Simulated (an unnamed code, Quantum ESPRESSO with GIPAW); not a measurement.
# BeI2: relaxing the structure ahead of an NMR calculation

Shieldings are sensitive to bond lengths. How much do they change when the atoms of BeI2 are relaxed?

Program: the unnamed code. Level of theory: DFT, PBE, plane-wave PAW, default files, scalar-relativistic, relaxation. Results are calculated unless marked as measured.

## Step 1: The structure

Symmetry: Ibam, No. 72, orthorhombic system. Conventional cell: a = 6.025 Å, b = 11.316 Å, c = 6.035 Å, α = 90.00°, β = 90.00°, γ = 90.00°. I has 2 Be at 2.42 Å nearest. Nearest to Be lie 4 I at 2.42 Å. Farther neighbours and most contacts between anions are not listed.

The unnamed code does the relaxation; the shieldings come from Quantum ESPRESSO with GIPAW.

## Step 2: A first single point

This run solves the electrons self-consistently at fixed geometry.

The input, input.yaml:

```yaml
crystal:
  lattice:
    - [-3.0125, 5.658, 3.0175]
    - [3.0125, -5.658, 3.0175]
    - [3.0125, 5.658, -3.0175]
  atoms:
    - { symbol: I, position: [0.61811, 0.27869, 0.8968] }
    - { symbol: I, position: [0.38189, 0.72131, 0.1032] }
    - { symbol: I, position: [0.88189, 0.77869, 0.66058] }
    - { symbol: I, position: [0.11811, 0.22131, 0.33942] }
    - { symbol: Be, position: [0.75, 0.75, 0.0] }
    - { symbol: Be, position: [0.25, 0.25, 0.0] }
kpoints:
  mp_grid: { grid: [5, 5, 5] }
scf:
  occupations: { method: fermi_dirac, width: 0.02 }
hamiltonian:
  xc: pbe
output:
  forces: true
  stress: true
  efg: { quadrupole_moments_barn: { I: -0.68822, Be: 0.05288 } }
  write_density: true
  write_potential: true
  elf: true
  volumetric_format: npy
```

Started as:

```console
$ dft run input.yaml --threads 2 --pin off --max-ram 4096MiB --backend cpu --events-out ev --progress --plain --runs-dir out
```

Numbers of over 12 decimals in the logs are rounded to 6 here.

The log of the run:

```text
I: output.efg is read without spin–orbit coupling, which moves field gradients at and beside such atoms by some per cent and up to a factor of two; PAW files take it under magnetization.noncollinear and magnetization.spin_orbit
Engine: dft, aarch64-unknown-linux-gnu
Pseudopotentials: kind: paw
Pseudopotential: I, paw, valence charge 17, recommended cutoff 420 eV (normal), I.paw
Pseudopotential: Be, paw, valence charge 2, recommended cutoff 420 eV (normal), Be.paw
Functional definition: PBE
  parameter kappa = 0.804
  parameter beta = 0.066725
  exchange = pbe_x(kappa = kappa, mu = beta*pi^2/3)
  correlation = pbe_c(beta = beta)
Crystal: 6 atoms, lattice volume = 205.730 Å³
Basis set: ecut = 420 eV, 4051 PW (Γ), exchange–correlation on 96×96×96 points (8 copies of the dense FFT grid, shifted against one another)
Bands: 44, of which v1, the nominal top of the filled ones, is band 36 counted from 1 (35 counted from 0)
Symmetry: 8 space group operations
Space group: Ibam (ITA 72), of the structure as read, at distance tolerance 5.9e-5 Å
k-points: 27 of 125
Non-local potential: I, projectors of the file, l = 0: 2, l = 1: 2, l = 2: 2, l = 3: 2
Non-local potential: Be, projectors of the file, l = 0: 2, l = 1: 2, l = 2: 1
PAW form: soft (Blöchl's): semilocal exchange-correlation on the pseudo side does not see the compensation charge
PAW one-centre angular grid: I, 590 points (default); XC on 64 Gauss nodes
PAW one-centre angular grid: Be, 110 points (default); XC on 64 Gauss nodes
Initial density: superposition of atomic densities (neutral atoms: chi_scale 0, normalization atom), corrected by the library's trained network
Initial wavefunctions: pseudopotential atomic-orbital guess
Functional: x = pbe(κ = 0.804, μ = 0.219515), c = pbe(β = 0.066725)
SCF iter   1: F=—  HF=-30240.521049 eV  |F-HF|=—  |Δ(HF+E_count)|=         —  Δρ=6.80e-4  dr2=1.03e-3  ethr=1.77e-3  ⟨swp⟩=12.3  Hψ=6427  notcnv=0  defer=1
preconditioner: auto → Resta (q_TF=auto, 2.290 Å⁻¹)  ε∞=3.2  [insulator: Δε(μ)=3.867 eV  Ē_g=9.986 eV  σ=0.020 eV  W_gap=1.00  n_scr=36 (ndim 8)  ℏωp=14.6 eV  f_vac=0.121  D(μ)=0.00/eV (n_scr^D=0)  ε∞_Penn≈3.2]
SCF iter   2: F=—  HF=-30240.521824 eV  |F-HF|=—  |Δ(HF+E_count)|=   7.75e-4  Δρ=3.79e-4  dr2=1.75e-4  ethr=1.43e-6  ⟨swp⟩=3.7  Hψ=2928  notcnv=0  defer=75
SCF iter   3: F=—  HF=-30240.522092 eV  |F-HF|=—  |Δ(HF+E_count)|=   2.68e-4  Δρ=1.66e-4  dr2=3.95e-5  ethr=2.43e-7  ⟨swp⟩=2.0  Hψ=1436  notcnv=0  defer=75
SCF iter   4: F=—  HF=-30240.522173 eV  |F-HF|=—  |Δ(HF+E_count)|=   8.16e-5  Δρ=2.38e-5  dr2=2.19e-6  ethr=5.49e-8  ⟨swp⟩=2.0  Hψ=1544  notcnv=0  defer=75
SCF iter   5: F=—  HF=-30240.522175 eV  |F-HF|=—  |Δ(HF+E_count)|=   2.10e-6  Δρ=9.28e-6  dr2=2.34e-7  ethr=3.04e-9  ⟨swp⟩=2.0  Hψ=1539  notcnv=0  defer=75
SCF iter   6: F=-30240.522176 eV  HF=-30240.522176 eV  |F-HF|=2.67e-9  |Δ(HF+E_count)|=   2.44e-7  Δρ=1.97e-6  dr2=1.21e-8  ethr=1.39e-10  ⟨swp⟩=16.1  Hψ=8995  notcnv=0
SCF 1 converged in 6 iterations: F = -30240.522176 eV  dr2 = 1.21e-8
[...]
SCF converged after 6 iterations
Free energy (F): -30240.522176 eV
Harris-Foulkes:  -30240.522176 eV  (|F-HF|=2.67e-9)
Internal energy: -30240.522176 eV  (E = F + TS)
E sigma→0 (E₀):  -30240.522176 eV
Fermi energy:    5.646407 eV
--- Per-component energies (eV) ---
  E_band       = -1621.312957
  E_kinetic    = 791.477250
  E_local      = -8596.885700  (includes V_loc(G=0)·N_el)
  E_nonlocal   = -353.005744
  E_hartree    = 4380.361131
  E_xc         = -548.799442
  E_vxc        = -552.047393  (∫ρ·V_xc dr)
  E_paw        = -19385.464746  (= ΣΔE_a)
  E_vpaw       = -1671.575430  (= ΣTr[D̂ρ^β])
  E_aug_tail   = -0.000008  (compensation charges beyond the density's cutoff)
  E_ewald      = -6528.204917
  E_smearing   = -0.000000  (= −TS)
  E_closure    = 0.000000  (closes the sum)
  Σ components = -30240.522176   (vs F -30240.522176, Δ=0.00e0)
--- Forces (eV/Å), atoms counted from 1 ---
  atom   1  I      0.01244151    -0.01801537     0.00000000
  atom   2  I     -0.01244151     0.01801537    -0.00000000
  atom   3  I      0.01244151     0.01801537    -0.00000000
  atom   4  I     -0.01244151    -0.01801537     0.00000000
  atom   5  Be     0.00000000     0.00000000    -0.00000000
  atom   6  Be    -0.00000000     0.00000000     0.00000000
  max |Σ_I F_I| component: 3.47e-18 eV/Å
--- Stress (GPa, compression-positive) ---
        1.065553      -0.000000      -0.000000
       -0.000000       1.046011       0.000000
       -0.000000       0.000000       0.874042
  P = ⅓ Tr σ = 0.9952 GPa (9.952 kbar)
--- PAW observables at the nuclei: V_zz in 10²¹ V/m², potentials from the cell's mean, atoms counted from 1 ---
  atom   1  I  V_zz =   -37.163493   η = 0.0882   by run symmetry: allowed   C_q = +618.4409 MHz
            electrostatic potential = -8885.489665 V   contact ρ = none
  atom   2  I  V_zz =   -37.163493   η = 0.0882   by run symmetry: allowed   C_q = +618.4409 MHz
            electrostatic potential = -8885.489665 V   contact ρ = none
  atom   3  I  V_zz =   -37.163493   η = 0.0882   by run symmetry: allowed   C_q = +618.4409 MHz
            electrostatic potential = -8885.489665 V   contact ρ = none
  atom   4  I  V_zz =   -37.163493   η = 0.0882   by run symmetry: allowed   C_q = +618.4409 MHz
            electrostatic potential = -8885.489665 V   contact ρ = none
  atom   5  Be V_zz =    +0.028533   η = 0.1946   by run symmetry: allowed   C_q = +0.0365 MHz
            electrostatic potential = -238.572473 V   contact ρ = none
  atom   6  Be V_zz =    +0.028533   η = 0.1946   by run symmetry: allowed   C_q = +0.0365 MHz
            electrostatic potential = -238.572473 V   contact ρ = none
--- Band table (eV; the first three rows and the last of 27) ---
  k-point 0: bands = [... 32 lower, 3.1721, 3.3747, 3.6565, 3.6858, 7.8038, 8.4191, 8.4647, 9.5711, ... 4 higher]
  k-point 1: bands = [... 32 lower, 3.1139, 3.2420, 3.2885, 3.6475, 8.1895, 8.6241, 9.0098, 9.3841, ... 4 higher]
  k-point 2: bands = [... 32 lower, 2.7938, 2.9679, 3.2871, 3.6524, 8.7558, 8.9475, 9.1513, 9.4557, ... 4 higher]
  k-point 26: bands = [... 32 lower, 2.4196, 2.9224, 3.2814, 3.5376, 7.7890, 8.1584, 8.8585, 9.1795, ... 4 higher]
```

Run time: 10 s. Hardware: 2 threads of Arm Neoverse V1, shared host; peak memory 0.59 GiB; 20 s of CPU time.

The column dr2 measures how far the density is from self-consistency, as an energy; F and HF (Harris–Foulkes) agree once it is small.

| Property | Result |
| --- | --- |
| free energy | -30240.5222 eV |
| Fermi energy | 5.646 eV |
| gap by band count | 3.865 eV |
| electrons | 72 |
| symmetry operations | 8 |
| pressure | 0.9952 GPa |
| gap on the k-mesh | 3.865 eV |

Valence density in the ab plane of the conventional cell at fractional z = 0.000, with atoms of I within 0.2 Å of it. It is the smooth field of the valence electrons, not physical close to the nuclei.

Ten steps, logarithmic in the rise over the least value, from '0' (0 e/Å³) to '9' (17 e/Å³), each cell a mean:
```
11110000001233321
10000000012467642
10000000013599953
10000000012478742
00000000001244331
00000000000112110
00122221000000000
01246542100000000
02479973210000000
12479973210000000
01245543110000000
00122221111111000
00000111112333210
00000000124676421
00000000135999531
00000000124787421
00000000013443210
00000000001121100
01222210000000000
12465421000000000
23799742000000001
23799742000000001
13455421000000001
11222210000011111
```
Columns run along a (6.0 Å), rows up along b (11.3 Å), edges of the conventional cell, whose origin can differ from the input's. Atoms in or near the plane, at fractional coordinates: I at (0.28, 0.62), I at (0.72, 0.38), I at (0.78, 0.88), I at (0.22, 0.12).

Electrostatic potential energy in the ab plane of the conventional cell at fractional z = 0.000, with atoms of I within 0.2 Å of it. With pseudopotentials it is smooth inside the atoms' cores, unlike the true potential.

Ten even steps from '0' (-13 eV) to '9' (13 eV), each cell a mean:
```
77778888887521256
78888888874013104
78888888872089702
78888888873047404
88888888886300137
88888888888766778
88754467888888888
87300004788888888
85038820688888888
85038820578888888
87400003678888888
88764456777777888
88888777764212578
88888887740131057
88888888720798027
88888888740474047
88888888863100368
88888888887766788
87644578888888888
73000037888888888
50288205888888887
50288206888888887
63000047888888887
76544678888877777
```
Columns run along a (6.0 Å; values clipped at the 3rd and 97th percentile), rows up along b (11.3 Å), edges of the conventional cell, whose origin can differ from the input's. Atoms in or near the plane, at fractional coordinates: I at (0.28, 0.62), I at (0.72, 0.38), I at (0.78, 0.88), I at (0.22, 0.12).

At this level the gap is 3.87 eV on the k-mesh of the self-consistent run, which can miss the band edges.

## Step 3: Relaxation

The free atoms are relaxed at fixed cell.

Changes to input.yaml since step 2:

```diff
@@ -15,9 +15,10 @@
 scf:
-  occupations: { method: fermi_dirac, width: 0.02 }
+  occupations: { method: fixed }
 hamiltonian:
   xc: pbe
+relax:
+  f_tol: 0.015
+  max_steps: 80
 output:
   forces: true
-  stress: true
-  efg: { quadrupole_moments_barn: { I: -0.68822, Be: 0.05288 } }
   write_density: true
```

The log of the run:

```text
[...]
Crystal: 6 atoms, lattice volume = 205.730 Å³
Basis set: ecut = 420 eV, 4051 PW (Γ), exchange–correlation on 96×96×96 points (8 copies of the dense FFT grid, shifted against one another)
Bands: 44, of which v1, the nominal top of the filled ones, is band 36 counted from 1 (35 counted from 0)
[... 1 set-up line as in the run before ...]
[...]
k-points: 27 of 125
[...]
SCF iter   1: F=—  HF=-30240.521069 eV  |F-HF|=—  |Δ(HF+E_count)|=         —  Δρ=6.74e-4  dr2=8.82e-4  ethr=1.77e-3  ⟨swp⟩=6.6  Hψ=4950  notcnv=0  defer=147
[...]
SCF iter   6: F=-30240.522175 eV  HF=-30240.522175 eV  |F-HF|=6.37e-10  |Δ(HF+E_count)|=   1.73e-7  Δρ=2.07e-6  dr2=1.92e-8  ethr=1.79e-10  ⟨swp⟩=7.6  Hψ=7525  notcnv=0
SCF 1 converged in 6 iterations: F = -30240.522175 eV  dr2 = 1.92e-8
[...]
relax step   1: F+E_penalty+E_count = -30240.52217550 eV  Δ(F+E_penalty+E_count) = +0.000e0 eV  max|allowed force component| = 1.801e-2 eV/Å  Δτ_max = 0.0000 Å  (6 SCF iters, dr2 threshold 5.63e-6 eV, accepted)
[...]
relax step   2: F+E_penalty+E_count = -30240.52207438 eV  Δ(F+E_penalty+E_count) = +1.011e-4 eV  max|allowed force component| = 2.484e-2 eV/Å  Δτ_max = 0.0074 Å  (5 SCF iters, rejected (line search))
[...]
relax step   3: F+E_penalty+E_count = -30240.52217551 eV  Δ(F+E_penalty+E_count) = -5.854e-9 eV  max|allowed force component| = 1.801e-2 eV/Å  Δτ_max = 0.0000 Å  (5 SCF iters, accepted)
[...]
relax step   4: F+E_penalty+E_count = -30240.52207403 eV  Δ(F+E_penalty+E_count) = +1.015e-4 eV  max|allowed force component| = 2.488e-2 eV/Å  Δτ_max = 0.0074 Å  (5 SCF iters, rejected (line search))
[...]
relax step   5: F+E_penalty+E_count = -30240.52228688 eV  Δ(F+E_penalty+E_count) = -1.114e-4 eV  max|allowed force component| = 1.844e-4 eV/Å  Δτ_max = 0.0028 Å  (4 SCF iters, accepted)
NSCF: frozen V_eff on 27 k-points
the band table was solved once a step of the walk had ended and its energy, with any forces and stress, was formed, with the checks that follow a solve (6805 applications of the Hamiltonian). They found nothing against the state; the energy, forces and stress were not computed again (output.eigenvalues in the input reference)
SCF converged after 4 iterations
Free energy (F): -30240.522287 eV
[...]
Internal energy: -30240.522287 eV  (E = F + TS)
E sigma→0 (E₀):  -30240.522287 eV
Fermi energy:    3.705024 eV
[...]
--- Forces (eV/Å), atoms counted from 1 ---
  atom   1  I     -0.00018440     0.00008525     0.00000000
  atom   2  I      0.00018440    -0.00008525    -0.00000000
  atom   3  I     -0.00018440    -0.00008525    -0.00000000
  atom   4  I      0.00018440     0.00008525     0.00000000
  atom   5  Be     0.00000000     0.00000000    -0.00000000
  atom   6  Be    -0.00000000     0.00000000     0.00000000
  max |Σ_I F_I| component: 2.17e-19 eV/Å
--- Band table (eV; the first three rows and the last of 27) ---
  k-point 0: bands = [... 32 lower, 3.1720, 3.3713, 3.6549, 3.6843, 7.8059, 8.4217, 8.4706, 9.5768, ... 4 higher]
  k-point 1: bands = [... 32 lower, 3.1135, 3.2393, 3.2890, 3.6471, 8.1905, 8.6289, 9.0162, 9.3888, ... 4 higher]
  k-point 2: bands = [... 32 lower, 2.7909, 2.9669, 3.2866, 3.6544, 8.7643, 8.9484, 9.1546, 9.4617, ... 4 higher]
  k-point 26: bands = [... 32 lower, 2.4182, 2.9226, 3.2815, 3.5371, 7.7976, 8.1626, 8.8672, 9.1807, ... 4 higher]
--- Relaxed structure (5 steps of the walk, 3 accepted, 0 SCFs on fresh bases) ---
  F+E_penalty+E_count = -30240.52228688 eV   max|allowed force component| = 1.844e-4 eV/Å
  atoms:
    - { symbol: I, position: [0.617869, 0.278782, 0.896651] }
    - { symbol: I, position: [0.382131, 0.721218, 0.103349] }
    - { symbol: I, position: [0.882131, 0.778782, 0.660913] }
    - { symbol: I, position: [0.117869, 0.221218, 0.339087] }
    - { symbol: Be, position: [0.750000, 0.750000, 0] }
    - { symbol: Be, position: [0.250000, 0.250000, 0] }
```

Elapsed: 29 s, on 2 threads; peak memory 0.57 GiB.

Hardly anything moved in the relaxation; the energy changed by under 0.2 meV an atom.

## Step 4: Shieldings on the relaxed structure

The current that a uniform magnetic field induces gives the shielding at each nucleus.

pw.x and gipaw.x (a patched development version of Quantum ESPRESSO), PBE, 55 Ry, mesh 5×5×5.

The input, nmr.in:

```
&inputgipaw
  job = 'nmr'
  prefix = 'x'
  tmp_dir = './tmp/'
  restart_mode = 'from_scratch'
  verbosity = 'low'
  q_gipaw = 0.01
  spline_ps = .true.
  conv_threshold = 1.0d-14
  use_nmr_macroscopic_shape = .true.
  pawproj(1) = .true.
  pawproj(2) = .true.
/
```

Started as:

```console
$ mpirun -np 2 gipaw.x -in nmr.in > nmr.out
```

The log of the run:

```text
[a note of our patched build left out]

     Parallelizing q-star over 1 images

     IMPORTANT: XC functional enforced from input :
     Exchange-correlation= PBE
                           (   1   4   3   4   0   0   0)
     Any further DFT definition will be discarded
     Please, verify this is what you really want

     In I.pbe-n-kjpaw_psl.1.0.0-gipaw.UPF the largest augmentation function (projectors 1 and 4, L = 1) is 6.9 times
     as large as its charge; the limit is 4.5
     Functions over the limit replaced by smooth ones with the moment of the charge, as in the saved run: 1

     In Be.pbe-n-kjpaw_psl.1.0.0-gipaw.UPF the largest augmentation function (projectors 2 and 4, L = 1) is 6.4 times
     as large as its charge; the limit is 4.5
     Functions over the limit replaced by smooth ones with the moment of the charge, as in the saved run: 1
[...]
alpha_pv=     24.7183 eV

     spline_ps is .false., expect some extrapolation errors

     q-space interpolation up to    66.00 Rydberg

     GIPAW job: nmr
     NMR macroscopic correction: yes
[...]
Atom  4  I   pos: (  0.188128  0.188265  0.000000)  para_lq sigma:         806.19
[...]
Atom  5  Be  pos: (  0.000000 -0.000000  0.638874)  para_lq sigma:          -2.06
[...]
Atom  6  Be  pos: (  0.000000  0.000000  0.212958)  para_lq sigma:          -2.06
[...]
Total NMR chemical shifts in ppm: ---------------------------------------
     (adopting the Simpson convention for anisotropy and asymmetry)-----------

     Atom  1  I   pos: (  0.237082  0.986884  0.000000)  Total sigma:        4197.30
[...]
I       1    anisotropy:     64.13    eta:    0.6630
[...]
Atom  2  I   pos: (  0.188128 -0.188265  0.425916)  Total sigma:        4197.30
[...]
Atom  3  I   pos: (  0.237082  0.610354  0.425916)  Total sigma:        4197.30
[...]
Atom  4  I   pos: (  0.188128  0.188265  0.000000)  Total sigma:        4197.30
[...]
Atom  5  Be  pos: (  0.000000 -0.000000  0.638874)  Total sigma:          93.61
[...]
Be      5    anisotropy:     -5.41    eta:    0.0170
[...]
Atom  6  Be  pos: (  0.000000  0.000000  0.212958)  Total sigma:          93.61
[...]
```

Before and after, with the shape term (7.8 ppm in this log) taken off:

| site | atom no. | mean bond before (Å) | after (Å) | σ_iso before (ppm) | after (ppm) |
| --- | --- | --- | --- | --- | --- |
| I | 1 | 2.417 | 2.415 | 4188.3 | 4189.5 |
| Be | 5 | 2.417 | 2.415 | 85.82 | 85.86 |

## Step 5: Summary of results

| Quantity | Value |
| --- | --- |
| σ_iso of I | 4190 ppm |
| σ_iso of Be | 85.86 ppm |

In words: The largest change of shielding is +1.2 ppm, on I. The largest move of an atom is 0.003 Å in the cell's frame. Spin-orbit coupling is missing, which matters for I; it can also move field gradients at such atoms, by some per cent and up to a factor of two. The scalar-relativistic files are used with non-relativistic response operators, which weighs most on the heavy atoms' own shieldings. This build of gipaw.x prints that it is not audited and that its numbers are no references by themselves. The session's other runs are not shown; 0 of its 12 runs failed.

[Banner, clock, file and message-heading lines were taken out of the pw.x and gipaw.x logs.]

[Logs are printed without paths, hosts, clocks, repeated set-up lines and the standing remarks that a program may print on its own settings, such as how far it seeks lower states.]

[Hosts, paths, dates, database ids (printed as entryN), source tags and the programs' standing remarks are cut or masked in the printed files.]

[This study's Quantum ESPRESSO runs used a patched development version (8.0dev).]
